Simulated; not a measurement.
# Li2O (Fm-3m): V_Li, q = +1, part 2 of 2

One charge state (+1) of a vacancy in Li2O (Fm-3m), run in a cell of 81 host atoms with 1 Li taken out.

Plane-wave PAW DFT, PBEsol; relaxation and single points of a defect supercell at fixed charge in a uniform background.

So far: Set-up; Geometry, PBEsol.

## Step 3: Single point

Level of this step: plane-wave PAW DFT, PBEsol; single point of a charged defect supercell on the structure relaxed with PBEsol; PAW set soft_1.

The relaxed structure is kept and the sampling changed to a 2×2×2 shifted mesh. This run also reports how far each state near the gap is spread.

The sampling is now a 2×2×2 shifted mesh.

Contents of qp1.point/input.yaml:

```yaml
crystal:
  checkpoint: "../qp1.relax_smeared.run"
  host: checkpoint
total_charge: 1
basis:
  ecutwfc: 420
  xc_grid: 2
hamiltonian:
  xc: pbesol
  pseudopotentials: { kind: paw, paw: { folder: soft_1 }, xc_functional: pbe }
kpoints:
  mp_grid: { grid: [2, 2, 2], shift: [0.5, 0.5, 0.5] }
scf:
  occupations: { method: fermi_dirac, width: 0.01 }
  max_iter: 100
output:
  forces: true
  eigenvalues: true
  charged_corrections:
    epsilon: 2.94
    static_epsilon: 7.44
    defect_position: [0.25, 0.583333, 0.583333]
  eigenstates: { localisation: true }
  populations: true
  band_densities: [{ bands: [v1, v1] }, { bands: [c1, c1] }]
  write_density: true
  write_potential: true
  volumetric_format: npy
checkpoint:
  read: "../qp1.relax_smeared.run"
  write: "../qp1.point.run"
  compress: false
  write_wavefunctions: false
  write_every: 100000
```

Run with:

```
$ dft run input.yaml --threads 4 --pin off --max-ram 7536MiB --backend cpu --events-out ev --progress --plain --runs-dir out
```

Numbers of over 12 decimals in the logs are rounded to 6 here.

Log:

```text
[...]
crystal.checkpoint: the structure is that of <dir>, a `relax` run, at its step 5: its result, under pbesol at a charge of 1 e; 80 atoms read, 0 with a starting moment; crystal.structure_sha256 for this input is
[...]
Crystal: 80 atoms, lattice volume = 647.690 Å³
Basis set: ecut = 420 eV, 12627 PW (Γ), exchange–correlation on 144×144×144 points (8 copies of the dense FFT grid, shifted against one another)
Bands: 240, of which v1, the nominal top of the filled ones, is band 160 counted from 1 (159 counted from 0)
Symmetry: 1 space group operations
[...]
k-points: 4 of 8 (time reversal used)
[...]
Stability of the state it starts from, as read at its close in the unpolarized treatment: not read negative (Ritz values of 1 − χ₀K, real part plus size of imaginary part, from 1.0 to 1.1, by its mixing steps under no symmetry)
[...]
iter 1 solved again at ethr=2.82e-6 eV; its pass at ethr=3.10e-3 eV (dr2=9.03e-3 eV) is discarded
[...]
SCF iter   8: F=-25983.001221 eV  HF=-25983.001221 eV  |F-HF|=3.06e-9  |Δ(HF+E_count)|=  1.42e-10  Δρ=8.73e-7  dr2=8.16e-9  ethr=3.13e-11  ⟨swp⟩=24.8  Hψ=7466  notcnv=0
SCF 1 converged in 8 iterations: F = -25983.001221 eV  dr2 = 8.16e-9
[...]
SCF converged after 8 iterations
Free energy (F): -25983.001221 eV
[...]
Internal energy: -25982.985603 eV  (E = F + TS)
E sigma→0 (E₀):  -25982.993412 eV
Entropy (-TS):   -0.015619 eV (-0.195 meV/atom)
Fermi energy:    2.669779 eV
[...]
--- Forces (eV/Å), atoms counted from 1 ---
  atom   1  Li     0.00032150     0.00757902     0.00093013
  atom   2  Li     0.00076849    -0.01012752    -0.00373587
  [... 13 atoms left out ...]
  atom  16  Li     0.00233911    -0.00383643     0.00293230
  [... 5 atoms left out ...]
  atom  22  Li     0.00106980     0.00155656     0.00231560
  [... 2 atoms left out ...]
  atom  25  Li     0.01489328     0.00134158     0.00765455
  atom  26  O     -0.00885569     0.01064054     0.01176827
  [... 13 atoms left out ...]
  atom  40  Li     0.00577500    -0.00400610     0.00302465
  [... 2 atoms left out ...]
  atom  43  Li     0.00621950     0.00505595     0.00695620
  atom  44  O      0.01026493    -0.00757431     0.01120002
  [... 4 atoms left out ...]
  atom  49  Li     0.00554154     0.00072041     0.02038779
  atom  50  O      0.01120804     0.01063263    -0.01025099
  [... 2 atoms left out ...]
  atom  53  O     -0.01323449    -0.01281302    -0.01462064
  [... 27 atoms left out ...]
  max |Σ_I F_I| component: 1.61e-6 eV/Å
--- Charged-cell corrections in eV (Makov–Payne, q = +1.000 e, ε = 2.940 of the electrons, 7.440 with the ions) ---
[...]
E_corr1          = +0.817507  (monopole, q²α_M/2εL)
  F Makov-Payne    = n/a  (the rows are of the electrons' constant alone; dft place-levels tells what screens the charge)
[...]
--- Band table (eV) ---
[...]
[... further k-points left out ...]
--- Löwdin populations: 80 sites ---
  site symbol       q [e]
     0     Li      2.2790
     1     Li      2.2786
  [... 13 atoms left out ...]
    15     Li      2.2735
  [... 5 atoms left out ...]
    21     Li      2.2735
  [... 2 atoms left out ...]
    24     Li      2.2733
    25      O      7.2211
  [... 13 atoms left out ...]
    39     Li      2.2735
  [... 2 atoms left out ...]
    42     Li      2.2733
    43      O      7.2209
  [... 4 atoms left out ...]
    48     Li      2.2732
    49      O      7.2212
  [... 2 atoms left out ...]
    52      O      7.2280
  [... 27 atoms left out ...]
  spilling = 0.012707 (of n_electrons = 320.000000)
--- Band densities, each state counted as filled ---
  window                                       electrons  max residual (eV)  cut levels
  bands: [v1, v1]                               2.000000             2.8e-6           0
  bands: [c1, c1]                               2.000000             2.8e-6           0
```

Run time: 44 s. Hardware: 4 threads of Intel Xeon 6975P-C (Granite Rapids), shared host; peak memory 3.1 GiB; 2.7 min of CPU time.

The column dr2 measures how far the density is from self-consistency, as an energy; F and HF (Harris–Foulkes) agree once it is small.

Under PBEsol at a 2×2×2 shifted mesh the largest force component on this structure is 0.02 eV/Å.

States next to the filling edge at the first k-point, on the run's own zero (eigenstates.tsv). The participation number counts the atoms that a state is spread over, of 80; bands count from 0.

```
spin  band  energy (eV)  occupation  participation  largest share on  share
both   153        2.471        2.00           21.4               O53   0.13
both   154        2.471        2.00           24.9               O26   0.09
both   155        2.472        2.00           23.2               O44   0.10
both   156        2.550        2.00           27.7               O50   0.08
both   157        2.550        2.00           28.4               O53   0.10
both   158        2.551        2.00           27.8               O44   0.10
both   159        2.737        0.00           32.9               O50   0.05
both   160        2.739        0.00           32.9               O44   0.05
both   161        8.404        0.00           77.1              Li49   0.02
both   162        8.493        0.00           73.6              Li54   0.02
both   163        8.556        0.00           74.2              Li63   0.02
```

Valence electrons by atom (Löwdin), nearest atoms first, with the excess over far atoms of the same element, which can also hold differences between inequivalent host sites (the log counts sites from 0):

```
atom  distance from the centre (Å)  electrons  excess
Li49                          2.05      2.273  -0.005
Li25                          2.06      2.273  -0.005
Li43                          2.06      2.273  -0.005
Li22                          2.08      2.274  -0.005
Li40                          2.08      2.274  -0.005
Li16                          2.09      2.274  -0.005
 O50                          2.10      7.221  -0.013
 O44                          2.10      7.221  -0.013
```

Electrostatic potential energy in the ac plane at fractional y = 0.583, through the centre, with atoms of Li within 0.45 Å of it. With pseudopotentials it is smooth inside the atoms' cores, unlike the true potential.

Ten even steps from '0' (-27 eV) to '9' (8 eV), each cell a mean:
```
989984248989974258989973258
899984004899983004899983005
799997202799997203799996203
899999766899999756899999756
999999999999999998999999998
999999999999999999999999999
689999999779999998679999998
779999999868987788668987788
999999999999974248989973258
899999999999983004899983004
799999999999997203799996203
899999999999999766899999766
999999999999999999999999999
899999999999999999899999999
579999999889999998579999998
658987889768987898658987789
989984258889974258889974248
899983004899983005899983004
799997202799996203799996202
899999755799999755899999756
999999998999999998999999998
999999999999999999999999999
579999998679999998679999998
658987788658987899658987899
```
Columns run along a (9.7 Å; values clipped at the 3rd and 97th percentile), rows up along c (9.7 Å). Atoms in or near the plane, at fractional coordinates: Li at (0.25, 0.25), Li at (0.25, 0.92), Li at (0.58, 0.25), Li at (0.58, 0.59), Li at (0.58, 0.92), Li at (0.92, 0.25), Li at (0.91, 0.59), Li at (0.91, 0.92).

Valence density in the ac plane at fractional y = 0.583, through the centre, with atoms of Li within 0.45 Å of it. It is the smooth field of the valence electrons, not physical close to the nuclei.

Ten steps, logarithmic in the rise over the least value, from '_' (0.0 e/Å³) to '@' (6.3 e/Å³), each cell a mean:
```
==++++--::++##++--==++==--::++##++--==++==--::++##++--
::----::::**@@@@**::----::::**@@@@++::----::::##@@@@++
..........::##@@##::........--##@@**::........--%%@@**
..__________..==--....________..==--....______..::==--
::..________..::----::..______..::--::::..____..::----
==--::______..--==++==::..__..::--======::..__..::--==
**++--..____..::==****==::......--++**++==::....::==++
**++==::..____..--++**++--::..::::==****++--::::::--==
======::..______::--====--::++##**--==++==--::**##++--
::::::::..________..::::::::**@@@@++::----::::**@@@@++
........______________......--##@@**::........--##@@**
....__________________________::==--....________::==--
::::..______....::....________..::--::::..______..::--
++==::..____..::--==--::..__..::--==++==::..__..::--==
****==::..__..--==++++--::..__..--++****==::......--++
****++--::....::==++**++--::....::==****++--::..::::==
==++++--::++##++--==++++--::++##++--==++++--::++##++--
::----::::**@@@@**::------::**@@@@++::----::::**@@@@++
..........::##@@##::..::....--%%@@**::........--##@@**
....________::====....______..::==--....________::==--
::::..______..::--::::..______..::--::::..______..::--
++==::..____::--======::..____::--======::..__..::--==
****==::..__..--++**++==::..__..--++**++==::..__..--++
****++--::....::==****++--::....::==****++--......::==
```
Columns run along a (9.7 Å), rows up along c (9.7 Å). Atoms in or near the plane, at fractional coordinates: Li at (0.25, 0.25), Li at (0.25, 0.92), Li at (0.58, 0.25), Li at (0.58, 0.59), Li at (0.58, 0.92), Li at (0.92, 0.25), Li at (0.91, 0.59), Li at (0.91, 0.92).

From the caveats of place-levels on the PBEsol run of this state at a 2×2×2 shifted mesh, each cut to its opening words:

- charge +1: how wide its charge is, is not read beside other atoms or cores, and a band state would take no correction
- charge +1: a band-filling correction moves a carrier to the host's band edge, which changes its energy by -0.237 eV
- charge +1: its displacements don't fall off away from the defect: farther atoms stand 0.017 Å off the host's places

## Step 4: Summary of results

```
charge                                                                 : +1
total moment                                                           : none, the run has no spin polarisation
energy gained in the first finished relaxation of this state as set up : 1.43 eV, from the randomly displaced start
largest displacement from the ideal sites                              : 0.24 Å
atoms nearest to the centre                                            : Li 2.05, Li 2.06, Li 2.06, Li 2.08, Li 2.08, Li 2.09, O 2.10, O 2.10, O 2.11, O 2.11 Å
states at the filling edge                                             : filled in part
```

What this shows: At charge +1 the cell relaxes by 1.43 eV from its start (a figure that depends in part on that start) in its first finished relaxation; after the last one (PBEsol) atoms stand up to 0.24 Å from the ideal sites. place-levels (PBEsol) holds charge +1 at 0 μB (lowest) and 2 μB (0.01 eV over the lowest), and puts (+1/0) at 0.00 eV (with band filling) above the valence top, with a gap of 4.88 eV. The energy fell by 1.431 eV from the randomly displaced start; against the sites as typed, Li49 ends farthest off, by 0.24 Å, once the mean shift is taken out. Against a neutral run at the same places, place-levels reads the difference in charge as wide (3.50 Å where it is widest against the cell, wide from 1.37 Å); the carrier so read can be that of either run. Under PBEsol at a 2×2×2 shifted mesh, some levels at the filling edge are filled in part, under a smearing of 0.01 eV. Under PBEsol at a 2×2×2 shifted mesh, the place-levels run that reads this state adds a band-filling term of -0.24 eV, which it does where it finds carriers beyond a band edge of the host. Fixed occupations did not converge here, and a width of 0.01 eV did. Keep in mind: PBEsol makes the gap too small and tends to spread out bound carriers.

[Logs are printed without paths, hosts, clocks, repeated set-up lines and the standing remarks that a program may print on its own settings, such as how far it seeks lower states.]

[Hosts, paths, dates, database ids (printed as entryN), source tags and the programs' standing remarks are cut or masked in the printed files.]

[A defect's name tells the site on which it was built; relaxed atoms can leave that site.]

[For some hosts the program warned that the k-mesh of the response run may be too coarse for force constants and the static dielectric constant; such warnings are not shown here.]
